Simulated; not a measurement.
# ZnSe (F-43m): Zn_i (4-fold void), q = 0

How does the lattice of ZnSe (F-43m) respond to Zn_i (4-fold void) at charge 0, and which states lie at the filling edge? The model is a cell of 54 host atoms with 1 Zn put in.

Calculated with an electronic-structure code; plane-wave PAW DFT, r2SCAN and PBEsol; relaxation and single points of a defect supercell.

**1. The structure**

The cell holds 55 atoms: 28 Zn and 27 Se. Its edges and angles: a = 12.017 Å, b = 12.017 Å, c = 12.017 Å, α = 60.0°, β = 60.0°, γ = 60.0°. It derives from ZnSe (space group F-43m). Nearest the centre at fractional (0.167, 0.833, 0.833): Zn55 at 0.00 Å, Se36 at 2.45 Å, Se18 at 2.45 Å, Se6 at 2.45 Å, Se14 at 2.45 Å, Zn35 at 2.83 Å, Zn31 at 2.83 Å, Zn23 at 2.83 Å.

The host's dielectric constants go in as inputs: 7.48 for the electrons alone, 10.54 with the ions, computed on the host (DFPT, PBEsol, on the r2SCAN cell), and a cell off the functional's own equilibrium shifts the ionic part.

The cell's shortest repeat is 12.0 Å.

The total moment is held at 2 μB.

**2. Geometry, r2SCAN**

Each atom starts 0.05 Å or so off its site in a random direction: a symmetric start keeps its symmetry, and would miss off-centre moves and Jahn–Teller distortions. Forces are taken at one point at (¼, ¼, ¼). The moment is locked at 2 μB to get this spin state; other moments, where tried, are runs of their own.

q0_M2.relax/input.yaml

```yaml
crystal:
  lattice:
    - [0.0, 8.4973275, 8.4973275]
    - [8.4973275, 0.0, 8.4973275]
    - [8.4973275, 8.4973275, 0.0]
  atoms:
    - { symbol: Zn, position: [0.0, 0.0, 0.0] }
    - { symbol: Se, position: [0.08333333, 0.08333333, 0.08333333] }
    - { symbol: Zn, position: [0.0, 0.0, 0.33333333] }
    - { symbol: Se, position: [0.08333333, 0.08333333, 0.41666667] }
    - { symbol: Zn, position: [0.0, 0.0, 0.66666667] }
    - { symbol: Se, position: [0.08333333, 0.08333333, 0.75] }
    - { symbol: Zn, position: [0.0, 0.33333333, 0.0] }
    - { symbol: Se, position: [0.08333333, 0.41666667, 0.08333333] }
    - { symbol: Zn, position: [0.0, 0.33333333, 0.33333333] }
    - { symbol: Se, position: [0.08333333, 0.41666667, 0.41666667] }
    - { symbol: Zn, position: [0.0, 0.33333333, 0.66666667] }
    - { symbol: Se, position: [0.08333333, 0.41666667, 0.75] }
    - { symbol: Zn, position: [0.0, 0.66666667, 0.0] }
    - { symbol: Se, position: [0.08333333, 0.75, 0.08333333] }
    - { symbol: Zn, position: [0.0, 0.66666667, 0.33333333] }
    - { symbol: Se, position: [0.08333333, 0.75, 0.41666667] }
    - { symbol: Zn, position: [0.0, 0.66666667, 0.66666667] }
    - { symbol: Se, position: [0.08333333, 0.75, 0.75] }
    - { symbol: Zn, position: [0.33333333, 0.0, 0.0] }
    - { symbol: Se, position: [0.41666667, 0.08333333, 0.08333333] }
    - { symbol: Zn, position: [0.33333333, 0.0, 0.33333333] }
    - { symbol: Se, position: [0.41666667, 0.08333333, 0.41666667] }
    - { symbol: Zn, position: [0.33333333, 0.0, 0.66666667] }
    - { symbol: Se, position: [0.41666667, 0.08333333, 0.75] }
    - { symbol: Zn, position: [0.33333333, 0.33333333, 0.0] }
    - { symbol: Se, position: [0.41666667, 0.41666667, 0.08333333] }
    - { symbol: Zn, position: [0.33333333, 0.33333333, 0.33333333] }
    - { symbol: Se, position: [0.41666667, 0.41666667, 0.41666667] }
    - { symbol: Zn, position: [0.33333333, 0.33333333, 0.66666667] }
    - { symbol: Se, position: [0.41666667, 0.41666667, 0.75] }
    - { symbol: Zn, position: [0.33333333, 0.66666667, 0.0] }
    - { symbol: Se, position: [0.41666667, 0.75, 0.08333333] }
    - { symbol: Zn, position: [0.33333333, 0.66666667, 0.33333333] }
    - { symbol: Se, position: [0.41666667, 0.75, 0.41666667] }
    - { symbol: Zn, position: [0.33333333, 0.66666667, 0.66666667] }
    - { symbol: Se, position: [0.41666667, 0.75, 0.75] }
    - { symbol: Zn, position: [0.66666667, 0.0, 0.0] }
    - { symbol: Se, position: [0.75, 0.08333333, 0.08333333] }
    - { symbol: Zn, position: [0.66666667, 0.0, 0.33333333] }
    - { symbol: Se, position: [0.75, 0.08333333, 0.41666667] }
    - { symbol: Zn, position: [0.66666667, 0.0, 0.66666667] }
    - { symbol: Se, position: [0.75, 0.08333333, 0.75] }
    - { symbol: Zn, position: [0.66666667, 0.33333333, 0.0] }
    - { symbol: Se, position: [0.75, 0.41666667, 0.08333333] }
    - { symbol: Zn, position: [0.66666667, 0.33333333, 0.33333333] }
    - { symbol: Se, position: [0.75, 0.41666667, 0.41666667] }
    - { symbol: Zn, position: [0.66666667, 0.33333333, 0.66666667] }
    - { symbol: Se, position: [0.75, 0.41666667, 0.75] }
    - { symbol: Zn, position: [0.66666667, 0.66666667, 0.0] }
    - { symbol: Se, position: [0.75, 0.75, 0.08333333] }
    - { symbol: Zn, position: [0.66666667, 0.66666667, 0.33333333] }
    - { symbol: Se, position: [0.75, 0.75, 0.41666667] }
    - { symbol: Zn, position: [0.66666667, 0.66666667, 0.66666667] }
    - { symbol: Se, position: [0.75, 0.75, 0.75] }
    - { symbol: Zn, position: [0.166667, 0.833333, 0.833333] }
  host:
    repeats: [3, 3, 3]
    atoms:
      - { symbol: Zn, position: [0.0, 0.0, 0.0] }
      - { symbol: Se, position: [0.25, 0.25, 0.25] }
basis:
  ecutwfc: 500
  xc_grid: 2
hamiltonian:
  xc: r2scan
  pseudopotentials: { kind: paw, paw: { folder: soft_1 } }
kpoints:
  mp_grid: { grid: [1, 1, 1], shift: [0.25, 0.25, 0.25] }
magnetization:
  spin_polarized: true
  initial_magnetization: 2
  spin_locking: { lock_magnetization: hard }
scf:
  occupations: { method: fixed }
  max_iter: 60
output:
  forces: true
  charged_corrections:
    epsilon: 7.48
    static_epsilon: 10.54
    defect_position: [0.166667, 0.833333, 0.833333]
relax:
  f_tol: 0.02
  max_steps: 80
  random_displacement: { amplitude: 0.05, seed: 2956 }
checkpoint:
  write: "../q0_M2.relax.run"
  compress: false
  write_wavefunctions: true
  write_every: 100000
```

Run with:

```console
> dft run input.yaml --threads 5 --pin off --max-ram 37683MiB --backend cuda --events-out ev --progress --plain --runs-dir out
```

Numbers of over 12 decimals in the logs are rounded to 6 here.

Log:

```text
[... repeated set-up lines and file paths are left out, and long positions are rounded to six places ...]
Warning: This run holds its total moment fixed (magnetization.spin_locking.lock_magnetization: hard) and mixes its density by anderson or broyden (scf.mixing.algorithm, typed or taken by auto). [...]
Engine: dft, x86_64-unknown-linux-gnu
Pseudopotentials: kind: paw
Pseudopotential: Zn, paw, valence charge 12, recommended cutoff 500 eV (meta_gga), soft_1/Zn.paw
Pseudopotential: Se, paw, valence charge 16, recommended cutoff 500 eV (meta_gga), soft_1/Se.paw
Functional definition: r2SCAN
  parameter k0 = 0.174
  parameter k1 = 0.065
  parameter a1 = 4.9479
  exchange = r2scan_x(k0 = k0, k1 = k1, a1 = a1)
  correlation = r2scan_c
device memory: the entry about to start is reckoned to put 10.3 GiB on a device that reports 78.6 GiB free
GPU FFT provider: cuFFT
GPU libraries: cuBLAS 13.8.2, cuFFT 12.4.0, cuSOLVER 12.3.4
Crystal: 55 atoms, lattice volume = 1227.092 Å³
Basis set: ecut = 500 eV, 30923 PW (Γ), exchange–correlation on 180×180×180 points (8 copies of the dense FFT grid, shifted against one another)
Bands: 462, of which v1, the nominal top of the filled ones, is band 384 counted from 1 (383 counted from 0)
Symmetry: 1 space group operations
k-points: 1
Non-local potential: Zn, projectors of the file, l = 0: 2, l = 1: 2, l = 2: 3, l = 3: 1
Non-local potential: Se, projectors of the file, l = 0: 2, l = 1: 2, l = 2: 3, l = 3: 1
PAW form: soft (Blöchl's): semilocal exchange-correlation on the pseudo side does not see the compensation charge
PAW frozen core: Zn, regenerated for the run's functional (the file was generated under x = pbe(κ = 0.804, μ = 0.219515), c = pbe(β = 0.066725))
PAW frozen core: Se, regenerated for the run's functional (the file was generated under x = pbe(κ = 0.804, μ = 0.219515), c = pbe(β = 0.066725))
PAW one-centre angular grid: Zn, 590 points (default); XC on 160 Gauss nodes
PAW one-centre angular grid: Se, 590 points (default); XC on 160 Gauss nodes
Initial density: superposition of atomic densities (chi_scale 0.1, normalization cell, long waves kept (reshape's long-wave potential 0.19 eV rms))
Starting moments: Σ|m| = 2 μB on 55 of 55 sites
Initial wavefunctions: pseudopotential atomic-orbital guess
GPU buffer pool allocated for 729000 grid points (all kernels)
GPU transforms: local potential and band sums: pruned to the plane-wave sphere, on 90×90×90
Functional: x = r2scan, c = r2scan; τ floored in thin density (d = 2e-4 eV/Å³)
SCF iter   1: F=—  HF=-241075.606533 eV  |F-HF|=—  |Δ(HF+E_count)|=         —  Δρ=3.78e-2 (↑3.50e-2 ↓3.78e-2)  dr2=3.71e1  dr2_τ=4.34e-2  dr2_m=1.50e-1  M=2.000 μB ∫|m|=2.025 μB  β_m=1.20  ethr=3.10e-3  ⟨swp⟩=5.0  Hψ=3150  notcnv=0  defer=146
preconditioner: auto → Resta (q_TF=auto, 2.523 Å⁻¹)  ε∞=4.4  [insulator: Δε(μ)=0.594 eV  Ē_g=12.810 eV  n_scr=330 (ndim 8)  ℏωp=23.7 eV  f_vac=0.057  ε∞_Penn≈4.4]
spin=Collinear: Resta preconditioning applied to the charge; magnetization (m = ρ↑ − ρ↓) channel mixes plain (no charge-response kernel on spin).
SCF iter   2: F=—  HF=-241068.664288 eV  |F-HF|=—  |Δ(HF+E_count)|=    6.94e0  Δρ=1.90e-2 (↑1.90e-2 ↓1.90e-2)  dr2=1.11e1  dr2_τ=1.51e-2  dr2_m=4.97e-3  M=2.000 μB ∫|m|=2.088 μB  β_m=1.20  ethr=3.10e-3  ⟨swp⟩=2.0  Hψ=1482  notcnv=0  defer=146  κ⁻¹=1.0e0(r=1)
SCF iter   3: F=—  HF=-241066.696443 eV  |F-HF|=—  |Δ(HF+E_count)|=    1.97e0  Δρ=6.55e-3 (↑6.55e-3 ↓6.21e-3)  dr2=1.38e0  dr2_τ=2.90e-3  dr2_m=7.64e-3  M=2.000 μB ∫|m|=2.137 μB  β_m=1.20  ethr=1.44e-3  ⟨swp⟩=2.5  Hψ=1346  notcnv=0  defer=149  κ⁻¹=2.0e-2(r=2)
SCF iter   4: F=—  HF=-241066.469845 eV  |F-HF|=—  |Δ(HF+E_count)|=   2.27e-1  Δρ=3.13e-3 (↑2.69e-3 ↓3.13e-3)  dr2=3.22e-1  dr2_τ=5.96e-4  dr2_m=6.02e-3  M=2.000 μB ∫|m|=2.142 μB  β_m=1.20  ethr=1.80e-4  ⟨swp⟩=2.0  Hψ=1353  notcnv=0  defer=150  κ⁻¹=1.1e-2(r=3)
SCF iter   5: F=—  HF=-241066.715751 eV  |F-HF|=—  |Δ(HF+E_count)|=   2.46e-1  Δρ=1.76e-3 (↑1.76e-3 ↓1.69e-3)  dr2=1.00e-1  dr2_τ=2.25e-4  dr2_m=1.59e-4  M=2.000 μB ∫|m|=2.149 μB  β_m=1.20  ethr=4.19e-5  ⟨swp⟩=3.0  Hψ=1285  notcnv=0  defer=152  κ⁻¹=1.1e-3(r=4)
SCF iter   6: F=—  HF=-241066.681414 eV  |F-HF|=—  |Δ(HF+E_count)|=   3.43e-2  Δρ=9.25e-4 (↑9.21e-4 ↓9.25e-4)  dr2=2.64e-2  dr2_τ=4.68e-5  dr2_m=3.36e-5  M=2.000 μB ∫|m|=2.152 μB  β_m=1.20  ethr=1.30e-5  ⟨swp⟩=3.0  Hψ=1256  notcnv=0  defer=152  κ⁻¹=1.8e-4(r=5)
SCF iter   7: F=—  HF=-241066.661535 eV  |F-HF|=—  |Δ(HF+E_count)|=   1.99e-2  Δρ=3.63e-4 (↑3.63e-4 ↓3.60e-4)  dr2=4.45e-3  dr2_τ=1.59e-5  dr2_m=8.02e-6  M=2.000 μB ∫|m|=2.151 μB  β_m=1.20  ethr=3.44e-6  ⟨swp⟩=2.5  Hψ=1238  notcnv=0  defer=152  κ⁻¹=5.5e-5(r=6)
SCF iter   8: F=—  HF=-241066.662751 eV  |F-HF|=—  |Δ(HF+E_count)|=   1.22e-3  Δρ=2.46e-4 (↑2.36e-4 ↓2.46e-4)  dr2=1.42e-3  dr2_τ=3.14e-6  dr2_m=3.68e-6  M=2.000 μB ∫|m|=2.151 μB  β_m=1.20  ethr=5.79e-7  ⟨swp⟩=2.0  Hψ=1623  notcnv=0  defer=152  κ⁻¹=7.4e-6(r=7)
SCF iter   9: F=—  HF=-241066.664167 eV  |F-HF|=—  |Δ(HF+E_count)|=   1.42e-3  Δρ=2.06e-4 (↑2.06e-4 ↓2.01e-4)  dr2=1.17e-3  dr2_τ=2.13e-6  dr2_m=1.06e-6  M=2.000 μB ∫|m|=2.151 μB  β_m=1.20  ethr=1.85e-7  ⟨swp⟩=2.0  Hψ=1141  notcnv=0  defer=152  κ⁻¹=1.8e-6(r=8)
SCF iter  10: F=—  HF=-241066.664155 eV  |F-HF|=—  |Δ(HF+E_count)|=   1.17e-5  Δρ=7.43e-5 (↑7.41e-5 ↓7.43e-5)  dr2=2.07e-4  dr2_τ=3.17e-7  dr2_m=1.71e-7  M=2.000 μB ∫|m|=2.150 μB  β_m=1.20  ethr=1.52e-7  ⟨swp⟩=2.0  Hψ=891  notcnv=0  defer=152  κ⁻¹=5.8e-7(r=8)
SCF iter  11: F=—  HF=-241066.664008 eV  |F-HF|=—  |Δ(HF+E_count)|=   1.47e-4  Δρ=2.62e-5 (↑2.60e-5 ↓2.62e-5)  dr2=3.22e-5  dr2_τ=5.95e-8  dr2_m=5.09e-8  M=2.000 μB ∫|m|=2.150 μB  β_m=1.20  ethr=2.70e-8  ⟨swp⟩=2.5  Hψ=1288  notcnv=0  defer=152  κ⁻¹=5.4e-6(r=8)
SCF iter  12: F=-241066.663971 eV  HF=-241066.663975 eV  |F-HF|=3.24e-6  |Δ(HF+E_count)|=   3.33e-5  Δρ=8.99e-6 (↑8.99e-6 ↓8.30e-6)  dr2=2.87e-6  dr2_τ=1.02e-8  dr2_m=4.70e-8  M=2.000 μB ∫|m|=2.150 μB  ethr=1.30e-9  ⟨swp⟩=4.0  Hψ=2628  notcnv=0
SCF 1 converged in 12 iterations: F = -241066.663971 eV  dr2 = 2.87e-6
  greatest PAW one-centre occupation: 1.000 electrons in one spin orbital (limit 2), on the Se atom at site 35 (counted from 0), in its partial waves of l = 2
relax step   1: F+E_penalty+E_count = -241066.66397127 eV  Δ(F+E_penalty+E_count) = +0.000e0 eV  max|allowed force component| = 1.170e0 eV/Å  Δτ_max = 0.0000 Å  (12 SCF iters, dr2 threshold 1.00e-5 eV, accepted)
[... the SCF cycles and remarks between the steps are left out from here to the last step ...]
relax step   2: F+E_penalty+E_count = -241067.55463188 eV  Δ(F+E_penalty+E_count) = -8.907e-1 eV  max|allowed force component| = 3.715e-1 eV/Å  Δτ_max = 0.1166 Å  (8 SCF iters, dr2 threshold 8.56e-5 eV, accepted)
relax step   3: F+E_penalty+E_count = -241067.66902030 eV  Δ(F+E_penalty+E_count) = -1.144e-1 eV  max|allowed force component| = 4.593e-2 eV/Å  Δτ_max = 0.0619 Å  (9 SCF iters, dr2 threshold 8.63e-6 eV, accepted)
relax step   4: F+E_penalty+E_count = -241067.66991797 eV  Δ(F+E_penalty+E_count) = -8.977e-4 eV  max|allowed force component| = 4.729e-2 eV/Å  Δτ_max = 0.0270 Å  (10 SCF iters, accepted)
relax step   5: F+E_penalty+E_count = -241067.67021576 eV  Δ(F+E_penalty+E_count) = -2.978e-4 eV  max|allowed force component| = 3.413e-2 eV/Å  Δτ_max = 0.0289 Å  (9 SCF iters, accepted)
relax step   6: F+E_penalty+E_count = -241067.67097799 eV  Δ(F+E_penalty+E_count) = -7.622e-4 eV  max|allowed force component| = 1.934e-3 eV/Å  Δτ_max = 0.0108 Å  (7 SCF iters, dr2 threshold 6.07e-7 eV, accepted)
iter 1 solved again at ethr=4.60e-11 eV; its pass at ethr=3.10e-3 eV (dr2=3.53e-7 eV) is discarded
SCF iter   1: F=—  HF=-241067.670978 eV  |F-HF|=—  |Δ(HF+E_count)|=         —  Δρ=2.10e-6 (↑2.06e-6 ↓2.10e-6)  dr2=3.53e-7  dr2_τ=5.34e-10  dr2_m=1.42e-9  M=2.000 μB ∫|m|=2.158 μB  β_m=1.20  ethr=4.60e-11  ⟨swp⟩=1.0  Hψ=2456  notcnv=0  defer=144
SCF iter   2: F=—  HF=-241067.670978 eV  |F-HF|=—  |Δ(HF+E_count)|=   5.08e-8  Δρ=1.60e-6 (↑1.57e-6 ↓1.60e-6)  dr2=2.10e-7  dr2_τ=3.17e-10  dr2_m=6.09e-11  M=2.000 μB ∫|m|=2.158 μB  β_m=1.20  ethr=4.60e-11  ⟨swp⟩=1.5  Hψ=782  notcnv=0  defer=144  κ⁻¹=1.0e0(r=1)
SCF iter   3: F=-241067.670978 eV  HF=-241067.670978 eV  |F-HF|=3.35e-9  |Δ(HF+E_count)|=   8.71e-8  Δρ=6.61e-7 (↑6.43e-7 ↓6.61e-7)  dr2=2.44e-8  dr2_τ=7.36e-11  dr2_m=3.05e-10  M=2.000 μB ∫|m|=2.158 μB  ethr=1.30e-11  ⟨swp⟩=2.0  Hψ=3175  notcnv=0
SCF 7 converged in 3 iterations: F = -241067.670978 eV  dr2 = 2.44e-8
relax step   7: F+E_penalty+E_count = -241067.67097812 eV  Δ(F+E_penalty+E_count) = -1.252e-7 eV  max|allowed force component| = 2.030e-3 eV/Å  Δτ_max = 0.0000 Å  (3 SCF iters, accepted)
NSCF: frozen V_eff on 1 k-points
the band table was solved once a step of the walk had ended and its energy, with any forces and stress, was formed, with the checks that follow a solve (3995 applications of the Hamiltonian). They found nothing against the state; [...]
iter 1 solved again at ethr=3.22e-12 eV; its pass at ethr=3.10e-3 eV (dr2=2.47e-8 eV) is discarded
SCF iter   1: F=—  HF=-241067.670978 eV  |F-HF|=—  |Δ(HF+E_count)|=         —  Δρ=6.60e-7 (↑6.43e-7 ↓6.60e-7)  dr2=2.44e-8  dr2_τ=7.42e-11  dr2_m=3.05e-10  M=2.000 μB ∫|m|=2.158 μB  β_m=1.20  ethr=3.22e-12  ⟨swp⟩=2.0  Hψ=3066  notcnv=0
SCF iter   2: F=-241067.670978 eV  HF=-241067.670978 eV  |F-HF|=2.88e-9  |Δ(HF+E_count)|=   3.29e-9  Δρ=4.97e-7 (↑4.97e-7 ↓4.86e-7)  dr2=1.59e-8  dr2_τ=2.72e-11  dr2_m=1.73e-11  M=2.000 μB ∫|m|=2.158 μB  ethr=3.18e-12  ⟨swp⟩=2.5  Hψ=1701  notcnv=0
SCF 8 converged in 2 iterations: F = -241067.670978 eV  dr2 = 1.59e-8
NSCF: frozen V_eff on 1 k-points
the band table was solved once a step of the walk had ended and its energy, with any forces and stress, was formed, with the checks that follow a solve (3192 applications of the Hamiltonian). They found nothing against the state; [...]
SCF converged after 2 iterations
Stability not checked: this state was not tested for a lower state beside it, because the mixer in use, unlike msr1, does not test its closes by its own steps (another_mixer; see scf.mixing.algorithm and scf.lower_state_search)
Magnetization: 2.0000 μB (385.0000 up, 383.0000 down)
Absolute magnetization: 2.1673 μB (∫|ρ↑−ρ↓|, with the PAW one-centre terms)
Spin contamination: 0.0036 ħ² per cell (⟨S²⟩ above its minimum at these occupations)
Per-site moments (μB) at R_I (Å): [(0.010526, 0.995046), (0.012409, 0.995046), (0.00830679, 1.006840), [... 52 left out ...]
Free energy (F): -241067.670978 eV
Harris-Foulkes:  -241067.670978 eV  (|F-HF|=2.88e-9)
Internal energy: -241067.670978 eV  (E = F + TS)
E sigma→0 (E₀):  -241067.670978 eV
Fermi energy:    8.736142 (↑ 8.875365, ↓ 6.380036) eV
--- Per-component energies (eV) ---
  E_band       = -10799.160662
  E_kinetic    = 7109.935703
  E_local      = -132549.951323  (includes V_loc(G=0)·N_el)
  E_nonlocal   = 13583.079683
  E_hartree    = 61270.711597
  E_xc         = -4142.712444
  E_vxc        = -4064.823684  (∫ρ·V_xc dr)
  E_paw        = -111485.528866  (= ΣΔE_a)
  E_vpaw       = -17621.567443  (= ΣTr[D̂ρ^β])
  E_aug_tail   = 0.001995  (compensation charges beyond the density's cutoff)
  E_vtau       = 202.741091  (kinetic-family band-sum trace: ∫τ·v_τ [+ j·A + Jᵃ·Aᵃ] dr)
  E_ewald      = -74800.445532
  E_core_change = -52.761792  (= ΣΔE_core)
  E_smearing   = -0.000000  (= −TS)
  E_closure    = -0.000000  (closes the sum)
  Σ components = -241067.670978   (vs F -241067.670978, Δ=0.00e0)
--- Forces (eV/Å), atoms counted from 1 ---
  atom   1  Zn    -0.00047096    -0.00114433    -0.00007186
  atom   2  Se    -0.00125720     0.00020719     0.00044707
  [... 2 atoms left out ...]
  atom   5  Zn     0.00036096    -0.00015718    -0.00043660
  atom   6  Se     0.00102890     0.00166145    -0.00048484
  [... 6 atoms left out ...]
  atom  13  Zn    -0.00002176    -0.00074404    -0.00049013
  atom  14  Se     0.00111932     0.00009715     0.00119204
  [... 3 atoms left out ...]
  atom  18  Se    -0.00007673    -0.00125740    -0.00078671
  [... 4 atoms left out ...]
  atom  23  Zn     0.00035322    -0.00073439     0.00062763
  [... 7 atoms left out ...]
  atom  31  Zn     0.00028830    -0.00117776    -0.00032993
  [... 3 atoms left out ...]
  atom  35  Zn     0.00001294    -0.00115501    -0.00032736
  atom  36  Se     0.00126103     0.00029527     0.00032731
  [... 18 atoms left out ...]
  atom  55  Zn     0.00059686     0.00121455     0.00078465
  max |Σ_I F_I| component: 1.92e-4 eV/Å
--- Band table (eV) ---
  k-point 0 ↑: bands = ["-41.3849", "-41.3604", "-41.3604", "-41.3562", [... 454 left out ...] "14.5922", "14.6045", "14.6046", "14.6564"]
  k-point 0 ↓: bands = ["-41.3674", "-41.3487", "-41.3487", "-41.3423", [... 454 left out ...] "14.6434", "14.6507", "14.6507", "14.6981"]
--- Relaxed structure (7 steps of the walk, 7 accepted, 0 SCFs on fresh bases) ---
  F+E_penalty+E_count = -241067.67097812 eV   max|allowed force component| = 2.030e-3 eV/Å
  atoms:
    - { symbol: Zn, position: [-0.005634, 0.004959, 0.005415] }
    - { symbol: Se, position: [0.083576, 0.083216, 0.083675] }
    [... 2 atoms left out ...]
    - { symbol: Zn, position: [-0.006802, 0.006434, 0.660449] }
    - { symbol: Se, position: [0.079852, 0.089951, 0.747105] }
    [... 6 atoms left out ...]
    - { symbol: Zn, position: [-0.006773, 0.660007, 0.006867] }
    - { symbol: Se, position: [0.079911, 0.746676, 0.090316] }
    [... 3 atoms left out ...]
    - { symbol: Se, position: [0.081292, 0.748089, 0.748536] }
    [... 4 atoms left out ...]
    - { symbol: Zn, position: [0.338128, 0.004949, 0.661646] }
    [... 7 atoms left out ...]
    - { symbol: Zn, position: [0.338185, 0.661137, 0.005433] }
    [... 3 atoms left out ...]
    - { symbol: Zn, position: [0.339625, 0.659997, 0.660495] }
    - { symbol: Se, position: [0.423042, 0.746690, 0.747173] }
    [... 18 atoms left out ...]
    - { symbol: Zn, position: [0.167005, 0.833949, 0.834303] }
```

Run time: 17 s. Hardware: 1 × NVIDIA H100 80GB HBM3 with 5 threads of AMD EPYC 7R13 (Zen 3), shared host; peak memory 3.3 GiB; 32 s of CPU time.

Relaxation path:

```
step  energy less that of the first step (eV)  largest force component (eV/Å)
   1                                   0.0000                          1.1701
   2                                  -0.8907                          0.3715
   3                                  -1.0050                          0.0459
   4                                  -1.0059                          0.0473
   5                                  -1.0062                          0.0341
   6                                  -1.0070                          0.0019
   7                                  -1.0070                          0.0020
```

The atoms that moved most (Å, from the sites as typed, ahead of the random displacement, the mean shift of all atoms taken out):

```csv
atom,dx,dy,dz,length
Zn11,0.076,-0.075,0.076,0.131
Zn15,0.075,0.075,-0.074,0.130
Zn53,-0.074,0.075,0.075,0.130
Zn17,-0.063,-0.063,-0.063,0.109
Zn5,0.002,-0.109,0.002,0.109
Zn35,-0.109,0.003,0.002,0.109
Zn13,0.002,0.002,-0.109,0.109
Zn31,0.000,0.089,0.000,0.089
```

The largest force component ends at 0.0020 eV/Å, within the tolerance of 0.02 eV/Å. The energy fell by 1.01 eV, counted from the randomly displaced start.

Neighbours of Zn55 at the end:

```csv
atom,distance (Å)
Se6,2.512
Se14,2.512
Se36,2.512
Se18,2.525
Zn1,2.907
Zn23,2.907
Zn31,2.909
Zn5,2.954
Zn13,2.955
Zn35,2.955
```

(Part 1 of 2 ends here.)

[Logs are printed without paths, hosts, clocks, repeated set-up lines and the standing remarks that a program may print on its own settings, such as how far it seeks lower states.]

[Hosts, paths, dates, database ids (printed as entryN), source tags and the programs' standing remarks are cut or masked in the printed files.]

[A defect's name tells the site on which it was built; relaxed atoms can leave that site.]

[For some hosts the program warned that the k-mesh of the response run may be too coarse for force constants and the static dielectric constant; such warnings are not shown here.]
